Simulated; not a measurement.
**Angle-resolved view of the (100) face of PbF2 (slab Pb5F12)**

How far below the vacuum do the levels of the (100) face of PbF2 (slab Pb5F12) lie, and where along the normal do they sit?

Method: DFT, PBE, plane-wave PAW, default files, scalar-relativistic, in the first sound run; inputs show where later runs differ.

The database entry behind the starting cell differs from later determinations by our own check (0.1 to 0.3 % short, probably kX units), so it need not match the best structure at ambient conditions.

### 1. The structure

Symmetry: Fm-3m, No. 225, cubic system. The conventional cell has a = 5.927 Å, b = 5.927 Å, c = 5.927 Å, α = 90.00°, β = 90.00°, γ = 90.00°. Nearest to Pb lie 8 F at 2.57 Å. Nearest to F lie 4 Pb at 2.57 Å. Farther neighbours and most contacts between anions are not listed.

### 2. The crystal that the slab is cut from

The crystal itself, as given and without relaxation, is the reference for what the surface changes.

input.yaml reads:

```yaml
crystal:
  lattice:
    - [0.0, 2.96366, 2.96366]
    - [2.96366, 0.0, 2.96366]
    - [2.96366, 2.96366, 0.0]
  atoms:
    - { symbol: Pb, position: [0.0, 0.0, 0.0] }
    - { symbol: F, position: [0.75, 0.75, 0.75] }
    - { symbol: F, position: [0.25, 0.25, 0.25] }
kpoints:
  mp_grid: { grid: [8, 8, 8] }
scf:
  occupations: { method: fermi_dirac, width: 0.02 }
  n_extra_bands: 12
hamiltonian:
  xc: pbe
  pseudopotentials: { kind: paw }
output:
  forces: true
  stress: true
  dos:
    projected: true
    de: 0.05
    e_range: [-30, 12]
    nscf_kmesh: { grid: [12, 12, 12] }
```

Started as:

```sh
dft run input.yaml --threads 4 --pin off --max-ram 14336MiB --backend cpu --events-out ev --progress --plain --runs-dir out
```

Numbers of over 12 decimals in the logs are rounded to 6 here.

Log:

```text
scf.n_extra_bands = 12 over 14 filled bands (N_el = 28.0): the run solves 26 bands
Engine: dft, aarch64-unknown-linux-gnu
Pseudopotentials: kind: paw
Pseudopotential: Pb, paw, valence charge 14, recommended cutoff 420 eV (normal), Pb.paw
Pseudopotential: F, paw, valence charge 7, recommended cutoff 420 eV (normal), F.paw
Functional definition: PBE
  parameter kappa = 0.804
  parameter beta = 0.066725
  exchange = pbe_x(kappa = kappa, mu = beta*pi^2/3)
  correlation = pbe_c(beta = beta)
Crystal: 3 atoms, lattice volume = 52.061 Å³
Basis set: ecut = 420 eV, 965 PW (Γ), exchange–correlation on 60×60×60 points (8 copies of the dense FFT grid, shifted against one another)
Bands: 26, of which v1, the nominal top of the filled ones, is band 14 counted from 1 (13 counted from 0)
Symmetry: 48 space group operations
Space group: Fm-3m (ITA 225), of the structure as read, at distance tolerance 3.7e-5 Å
k-points: 29 of 512
Non-local potential: Pb, projectors of the file, l = 0: 2, l = 1: 2, l = 2: 2, l = 3: 2
Non-local potential: F, projectors of the file, l = 0: 2, l = 1: 2, l = 2: 1
PAW form: soft (Blöchl's): semilocal exchange-correlation on the pseudo side does not see the compensation charge
PAW one-centre angular grid: Pb, 590 points (default); XC on 64 Gauss nodes
PAW one-centre angular grid: F, 110 points (default); XC on 64 Gauss nodes
Initial density: superposition of atomic densities (neutral atoms: chi_scale 0, normalization atom), corrected by the library's trained network
Initial wavefunctions: pseudopotential atomic-orbital guess
Functional: x = pbe(κ = 0.804, μ = 0.219515), c = pbe(β = 0.066725)
SCF iter   1: F=—  HF=-13524.696241 eV  |F-HF|=—  |Δ(HF+E_count)|=         —  Δρ=4.52e-4  dr2=3.78e-5  ethr=1.77e-3  ⟨swp⟩=6.2  Hψ=3734  notcnv=0  defer=23
preconditioner: auto → none  [insulator: Δε(μ)=4.416 eV  Ē_g=23.980 eV  σ=0.020 eV  W_gap=1.00  n_scr=14 (ndim 8)  ℏωp=27.2 eV  f_vac=0.132  D(μ)=0.00/eV (n_scr^D=0)  ε∞_Penn≈2.3]
SCF iter   2: F=—  HF=-13524.695698 eV  |F-HF|=—  |Δ(HF+E_count)|=   5.43e-4  Δρ=3.36e-4  dr2=1.96e-5  ethr=1.35e-7  ⟨swp⟩=3.4  Hψ=1888  notcnv=0  defer=170
SCF iter   3: F=—  HF=-13524.695750 eV  |F-HF|=—  |Δ(HF+E_count)|=   5.16e-5  Δρ=1.53e-4  dr2=3.72e-6  ethr=6.98e-8  ⟨swp⟩=3.0  Hψ=950  notcnv=0  defer=170
SCF iter   4: F=—  HF=-13524.695780 eV  |F-HF|=—  |Δ(HF+E_count)|=   3.04e-5  Δρ=1.07e-4  dr2=3.85e-6  ethr=1.33e-8  ⟨swp⟩=2.0  Hψ=1070  notcnv=0  defer=170
SCF iter   5: F=—  HF=-13524.695779 eV  |F-HF|=—  |Δ(HF+E_count)|=   1.12e-6  Δρ=2.10e-5  dr2=1.49e-7  ethr=1.33e-8  ⟨swp⟩=2.0  Hψ=806  notcnv=0  defer=170
SCF iter   6: F=-13524.695779 eV  HF=-13524.695779 eV  |F-HF|=1.42e-9  |Δ(HF+E_count)|=   6.11e-8  Δρ=4.42e-6  dr2=6.70e-9  ethr=3.57e-10  ⟨swp⟩=9.8  Hψ=4198  notcnv=0
SCF 1 converged in 6 iterations: F = -13524.695779 eV  dr2 = 6.70e-9
  greatest PAW one-centre occupation: 0.984 electrons in one spin orbital (limit 2), on the Pb atom at site 0 (counted from 0), in its partial waves of l = 2
NSCF: frozen V_eff on 72 k-points
SCF converged after 6 iterations
Free energy (F): -13524.695779 eV
Harris-Foulkes:  -13524.695779 eV  (|F-HF|=1.42e-9)
Internal energy: -13524.695779 eV  (E = F + TS)
E sigma→0 (E₀):  -13524.695779 eV
Fermi energy:    7.262039 eV
--- Per-component energies (eV) ---
  E_band       = -122.954313
  E_kinetic    = 698.660864
  E_local      = -2254.070562  (includes V_loc(G=0)·N_el)
  E_nonlocal   = 496.993492
  E_hartree    = 866.200407
  E_xc         = -381.862773
  E_vxc        = -338.429119  (∫ρ·V_xc dr)
  E_paw        = -10801.720631  (= ΣΔE_a)
  E_vpaw       = -458.516817  (= ΣTr[D̂ρ^β])
  E_aug_tail   = 0.004116  (compensation charges beyond the density's cutoff)
  E_ewald      = -2148.900692
  E_smearing   = -0.000000  (= −TS)
  E_closure    = 0.000000  (closes the sum)
  Σ components = -13524.695779   (vs F -13524.695779, Δ=0.00e0)
--- Forces (eV/Å), atoms counted from 1 ---
  atom   1  Pb    -0.00000000     0.00000000     0.00000000
  atom   2  F      0.00000000     0.00000000     0.00000000
  atom   3  F     -0.00000000     0.00000000    -0.00000000
  max |Σ_I F_I| component: 2.31e-17 eV/Å
--- Stress (GPa, compression-positive) ---
        2.683997      -0.000000      -0.000000
       -0.000000       2.683997      -0.000000
       -0.000000      -0.000000       2.683997
  P = ⅓ Tr σ = 2.6840 GPa (26.840 kbar)
--- Band table (eV; the first three rows and the last of 29) ---
  k-point 0: bands = [... 10 lower, 2.5482, 3.0424, 3.0424, 3.0424, 11.8065, 11.8065, 11.8065, 15.6756, ... 8 higher]
  k-point 1: bands = [... 10 lower, 2.5166, 3.0177, 3.0177, 3.4551, 11.2738, 11.9338, 11.9338, 16.5797, ... 8 higher]
  k-point 2: bands = [... 10 lower, 2.4431, 2.9586, 2.9586, 4.1761, 10.5466, 12.2458, 12.2458, 17.8972, ... 8 higher]
  k-point 28: bands = [... 10 lower, 2.3421, 3.4017, 3.5255, 5.0301, 11.0906, 11.0906, 12.5185, 15.1974, ... 8 higher]
```

The job ended after 1.7 s (4 threads of Arm Neoverse V1, shared host; peak memory 0.33 GiB; 5.5 s of CPU time).

This step gave:

| Quantity | Value |
| --- | --- |
| free energy | -13524.6958 eV |
| Fermi energy | 7.262 eV |
| symmetry operations | 48 |
| pressure | 2.684 GPa |
| gap on the k-mesh | 4.419 eV |
| zero of energy | valence-band maximum |
| share of occupied states in no projected shell | 0.0027 of the occupied states in the window |

Recipe: projected DOS times atomic cross section and asymmetry factor (unpolarised light, 54.7° from the beam), occupied states only, Fermi edge at 20 K, a Lorentzian width of 0.1 eV growing by 0 eV per eV of binding energy, and a resolution of 0.6 eV. Curves are cut 10 eV under the photon energy, above any shell that the free atom's threshold puts out of reach, or at the lower edge of the window: 11.2 eV at 21.2 eV, 22.6 eV at 100 eV, 22.6 eV at 1486.7 eV, 22.6 eV at 5950 eV and 22.6 eV at 9251.7 eV. Matrix elements of the solid and inelastic losses aren't modelled, nor non-dipole terms, which matter above 3 keV.

Share of each shell in the spectrum's area (%), by photon energy:

| shell | 21.2 eV | 100 eV | 1486.7 eV | 5950 eV | 9251.7 eV |
| --- | --- | --- | --- | --- | --- |
| Pb 6s | 2.5 | 0.3 | 2.1 | 5.0 | 7.7 |
| Pb 6p | 2.9 | 0.1 | 0.6 | 1.2 | 1.7 |
| Pb 5d | 0.0 | 37.3 | 82.1 | 86.9 | 84.3 |
| F 2s | 0.0 | 11.4 | 12.1 | 6.5 | 6.0 |
| F 2p | 94.6 | 50.9 | 3.2 | 0.4 | 0.3 |

Cross sections used, in Mb an electron:

| shell | 21.2 eV | 100 eV | 1486.7 eV | 5950 eV | 9251.7 eV |
| --- | --- | --- | --- | --- | --- |
| Pb 6s | 0.31 | 0.014 | 4.9e-4 | 4.6e-5 | 2.0e-5 |
| Pb 6p | 0.99 | 0.014 | 2.8e-4 | 2.4e-5 | 9.6e-6 |
| Pb 5d | - | 0.35 | 0.0037 | 1.5e-4 | 4.3e-5 |
| F 2s | - | 0.28 | 0.0014 | 3.0e-5 | 8.0e-6 |
| F 2p | 2.0 | 0.42 | 1.3e-4 | 6.9e-7 | 1.2e-7 |

### 3. Relaxation

System of this step: Pb5F12. The cell holds 17 atoms: 12 F and 5 Pb. Cell: a = 4.191 Å, b = 5.927 Å, c = 27.818 Å, α = 90.0°, β = 90.0°, γ = 135.0°. It derives from PbF2. How the cell was made: not stoichiometric; both faces alike. Regions: L1, 2 atoms (2 F); L2, 1 atom (1 Pb); L3, 2 atoms (2 F); mid, 1 atom (1 Pb); rest, 11 atoms (3 Pb and 8 F). Vacuum lies along c.

The cut or typed positions aren't at rest, and spectra shift with geometry, so the relaxation comes first. 5 atoms are held to stand for the bulk.

input.yaml reads:

```yaml
crystal:
  lattice:
    - [4.1912481663, 0.0, 0.0]
    - [-4.1912481663, 4.1912481663, 0.0]
    - [0.0, 0.0, 27.8183]
  atoms:
    - { symbol: F, position: [0.5, 0.5, 0.766340862] }
    - { symbol: F, position: [0.5, 1.0, 0.766340862] }
    - { symbol: Pb, position: [1.0, 0.5, 0.71307269] }
    - { symbol: F, position: [0.5, 1.0, 0.659804517] }
    - { symbol: F, position: [0.5, 0.5, 0.659804517] }
    - { symbol: Pb, position: [1.0, 1.0, 0.606536345] }
    - { symbol: F, position: [0.5, 1.0, 0.553268172] }
    - { symbol: F, position: [0.5, 0.5, 0.553268172] }
    - { symbol: Pb, position: [1.0, 0.5, 0.5] }
    - { symbol: F, position: [0.5, 1.0, 0.446731828] }
    - { symbol: F, position: [0.5, 0.5, 0.446731828] }
    - { symbol: Pb, position: [1.0, 1.0, 0.393463655] }
    - { symbol: F, position: [0.5, 0.5, 0.340195483] }
    - { symbol: F, position: [0.5, 1.0, 0.340195483] }
    - { symbol: Pb, position: [1.0, 0.5, 0.28692731] }
    - { symbol: F, position: [0.5, 1.0, 0.233659138] }
    - { symbol: F, position: [0.5, 0.5, 0.233659138] }
kpoints:
  mp_grid: { grid: [10, 10, 1] }
scf:
  occupations: { method: fermi_dirac, width: 0.05 }
  n_extra_bands: 14
hamiltonian:
  xc: pbe
  pseudopotentials: { kind: paw }
output:
  forces: true
  write_potential: true
  volumetric_format: []
relax:
  f_tol: 0.03
  max_steps: 45
  constraints: [{ sites: [6, 7, 8, 9, 10] }]
```

Log:

```text
[...]
Crystal: 17 atoms, lattice volume = 488.672 Å³
Basis set: ecut = 420 eV, 9425 PW (Γ), exchange–correlation on 60×80×384 points (8 copies of the dense FFT grid, shifted against one another)
Bands: 91, of which v1, the nominal top of the filled ones, is band 77 counted from 1 (76 counted from 0)
Symmetry: 16 space group operations
[...]
k-points: 21 of 100
[...]
SCF iter   1: F=—  HF=-69233.643306 eV  |F-HF|=—  |Δ(HF+E_count)|=         —  Δρ=7.44e-3  dr2=4.51e-1  ethr=1.77e-3  ⟨swp⟩=6.6  Hψ=8487  notcnv=0  defer=34
[...]
SCF iter   9: F=-69233.520512 eV  HF=-69233.520512 eV  |F-HF|=4.55e-8  |Δ(HF+E_count)|=   1.62e-5  Δρ=2.34e-5  dr2=4.07e-6  ethr=1.46e-8  ⟨swp⟩=13.3  Hψ=20632  notcnv=0
SCF 1 converged in 9 iterations: F = -69233.520512 eV  dr2 = 4.07e-6
[...]
relax step   1: F+E_penalty+E_count = -69233.52051169 eV  Δ(F+E_penalty+E_count) = +0.000e0 eV  max|allowed force component| = 3.212e0 eV/Å  Δτ_max = 0.0000 Å  (9 SCF iters, dr2 threshold 2.25e-5 eV, accepted)
[...]
iter 1 solved again at ethr=5.03e-4 eV; its pass at ethr=3.10e-3 eV (dr2=7.74e-1 eV) is discarded
[...]
SCF iter  10: F=-69235.092800 eV  HF=-69235.092799 eV  |F-HF|=1.14e-6  |Δ(HF+E_count)|=   1.94e-5  Δρ=4.32e-5  dr2=8.53e-6  ethr=6.49e-8  ⟨swp⟩=11.8  Hψ=19445  notcnv=0
SCF 2 converged in 10 iterations: F = -69235.092800 eV  dr2 = 8.53e-6
relax step   2: F+E_penalty+E_count = -69235.09279971 eV  Δ(F+E_penalty+E_count) = -1.572e0 eV  max|allowed force component| = 1.590e0 eV/Å  Δτ_max = 0.1950 Å  (10 SCF iters, dr2 threshold 1.00e-4 eV, accepted)
[...]
SCF iter  10: F=-69235.649231 eV  HF=-69235.649248 eV  |F-HF|=1.71e-5  |Δ(HF+E_count)|=   1.03e-5  Δρ=2.98e-5  dr2=1.85e-5  ethr=6.49e-8  ⟨swp⟩=11.6  Hψ=17658  notcnv=0
SCF 3 converged in 10 iterations: F = -69235.649231 eV  dr2 = 1.85e-5
[...]
relax step   3: F+E_penalty+E_count = -69235.64923125 eV  Δ(F+E_penalty+E_count) = -5.564e-1 eV  max|allowed force component| = 4.202e-1 eV/Å  Δτ_max = 0.1948 Å  (10 SCF iters, dr2 threshold 1.00e-4 eV, accepted)
[...]
relax step   4: F+E_penalty+E_count = -69235.68278943 eV  Δ(F+E_penalty+E_count) = -3.356e-2 eV  max|allowed force component| = 5.103e-2 eV/Å  Δτ_max = 0.1063 Å  (7 SCF iters, dr2 threshold 1.23e-5 eV, accepted)
SCF iter   1: F=—  HF=-69235.690780 eV  |F-HF|=—  |Δ(HF+E_count)|=         —  Δρ=3.18e-3  dr2=2.05e-2  ethr=1.55e-4  ⟨swp⟩=4.2  Hψ=4612  notcnv=0  defer=154
[...]
SCF iter   8: F=-69235.686707 eV  HF=-69235.686707 eV  |F-HF|=1.32e-7  |Δ(HF+E_count)|=   1.73e-7  Δρ=3.36e-6  dr2=4.12e-8  ethr=6.49e-11  ⟨swp⟩=10.4  Hψ=14663  notcnv=0
SCF 5 converged in 8 iterations: F = -69235.686707 eV  dr2 = 4.12e-8
relax step   5: F+E_penalty+E_count = -69235.68670716 eV  Δ(F+E_penalty+E_count) = -3.918e-3 eV  max|allowed force component| = 1.516e-2 eV/Å  Δτ_max = 0.0414 Å  (8 SCF iters, accepted)
NSCF: frozen V_eff on 21 k-points
the band table was solved once a step of the walk had ended and its energy, with any forces and stress, was formed, with the checks that follow a solve (9313 applications of the Hamiltonian). They found nothing against the state; the energy, forces and stress were not computed again (output.eigenvalues in the input reference)
WARN: The output density's exchange-correlation potential varies sharply where the density is thin. Do not read a vacuum level from v_tot or v_xc, or from such a field of the output density. On a cell that repeats whose density bears no net charge and no dipole along the vacuum's axis use v_es (v_loc + v_h of the components); under efield.dipole_correction with no amplitude use v_es + v_field, which holds any externa [...]
SCF converged after 8 iterations
Free energy (F): -69235.686707 eV
[...]
Internal energy: -69235.651974 eV  (E = F + TS)
E sigma→0 (E₀):  -69235.669340 eV
Entropy (-TS):   -0.034733 eV (-2.043 meV/atom)
Fermi energy:    -0.703448 eV
[...]
--- Forces (eV/Å), atoms counted from 1 ---
  atom   1  F      0.00000000    -0.00000000    -0.01352194
  atom   2  F     -0.00000000     0.00000000    -0.01352194
  atom   3  Pb     0.00000000     0.00000000     0.01307509
  atom   4  F      0.00000000     0.00000000     0.00640344
  atom   5  F     -0.00000000    -0.00000000     0.00640344
  atom   6  Pb     0.00000000     0.00000000    -0.01516093
  atom   7  F     -0.00000000     0.00000000     0.13728834
  atom   8  F     -0.00000000    -0.00000000     0.13728834
  atom   9  Pb     0.00000000     0.00000000     0.00000000
  atom  10  F     -0.00000000     0.00000000    -0.13728834
  atom  11  F     -0.00000000     0.00000000    -0.13728834
  atom  12  Pb     0.00000000     0.00000000     0.01516093
  atom  13  F     -0.00000000     0.00000000    -0.00640344
  atom  14  F      0.00000000     0.00000000    -0.00640344
  atom  15  Pb     0.00000000     0.00000000    -0.01307509
  atom  16  F     -0.00000000     0.00000000     0.01352194
  atom  17  F      0.00000000    -0.00000000     0.01352194
  max |Σ_I F_I| component: 6.42e-17 eV/Å
--- Band table (eV; the first three rows and the last of 21) ---
  k-point 0: bands = [... 73 lower, -2.1975, -2.1352, -2.0772, -1.7255, -1.2596, 3.5281, 3.7225, 4.1648, ... 10 higher]
  k-point 1: bands = [... 73 lower, -2.2053, -2.0022, -1.8856, -1.5927, -1.2046, 3.6874, 3.8492, 4.2246, ... 10 higher]
  k-point 2: bands = [... 73 lower, -1.9788, -1.6939, -1.4882, -1.3102, -1.0840, 4.1048, 4.1655, 4.3310, ... 10 higher]
  k-point 20: bands = [... 73 lower, -1.1930, -1.1185, -0.9492, -0.1057, -0.1043, 3.8088, 3.8088, 4.6025, ... 10 higher]
--- Relaxed structure (5 steps of the walk, 5 accepted, 0 SCFs on fresh bases) ---
  F+E_penalty+E_count = -69235.68670716 eV   max|allowed force component| = 1.516e-2 eV/Å
  atoms:
    - { symbol: F, position: [0.5, 0.5, 0.754886] }
    - { symbol: F, position: [0.5, 1.0, 0.754886] }
    - { symbol: Pb, position: [1.0, 0.5, 0.721506] }
    - { symbol: F, position: [0.5, 1.0, 0.662107] }
    - { symbol: F, position: [0.5, 0.5, 0.662107] }
    - { symbol: Pb, position: [1.0, 1.0, 0.608193] }
    - { symbol: F, position: [0.5, 1.0, 0.553268172] }
    - { symbol: F, position: [0.5, 0.5, 0.553268172] }
    - { symbol: Pb, position: [1.0, 0.5, 0.5] }
    - { symbol: F, position: [0.5, 1.0, 0.446731828] }
    - { symbol: F, position: [0.5, 0.5, 0.446731828] }
    - { symbol: Pb, position: [1.0, 1.0, 0.391807] }
    - { symbol: F, position: [0.5, 0.5, 0.337893] }
    - { symbol: F, position: [0.5, 1.0, 0.337893] }
    - { symbol: Pb, position: [1.0, 0.5, 0.278494] }
    - { symbol: F, position: [0.5, 1.0, 0.245114] }
    - { symbol: F, position: [0.5, 0.5, 0.245114] }
```

Elapsed: 81 s, on 4 threads; peak memory 1.6 GiB; 5.3 min of CPU time.

The steps of the relaxation:

```csv
step,energy less that of the first step (eV),largest force component (eV/Å)
1,0.0000,3.2122
2,-1.5723,1.5904
3,-2.1287,0.4202
4,-2.1623,0.0510
5,-2.1662,0.0152
```

The run keeps the 16 symmetry operations that it works with, so distortions that break them were not tested.

The atoms that moved most (Å):

| atom | dx | dy | dz | length |
| --- | --- | --- | --- | --- |
| F16 | 0.000 | 0.000 | 0.319 | 0.319 |
| F17 | 0.000 | 0.000 | 0.319 | 0.319 |
| F2 | 0.000 | 0.000 | -0.319 | 0.319 |
| F1 | 0.000 | 0.000 | -0.319 | 0.319 |
| Pb15 | 0.000 | 0.000 | -0.235 | 0.235 |
| Pb3 | 0.000 | 0.000 | 0.235 | 0.235 |
| F5 | 0.000 | 0.000 | 0.064 | 0.064 |
| F4 | 0.000 | 0.000 | 0.064 | 0.064 |

This step gave:

```
free energy               : -69235.6867 eV
energy at zero smearing   : -69235.6693 eV
smearing term TS          : 0.03473 eV
Fermi energy              : -0.7034 eV
symmetry operations       : 16
work function, upper face : 8.136 eV
work function, lower face : 8.136 eV
```

The relaxation ends 127 meV an atom lower, with a largest force component of 0.015 eV/Å on the free atoms.

[end of part 1 of 3]

[Logs are printed without paths, hosts, clocks, repeated set-up lines and the standing remarks that a program may print on its own settings, such as how far it seeks lower states.]

[Hosts, paths, dates, database ids (printed as entryN), source tags and the programs' standing remarks are cut or masked in the printed files.]

[Maps of the electrostatic potential energy from the program leave out the sawtooth potential of an applied field or a dipole correction, so their vacuum need not be flat; work functions include it.]
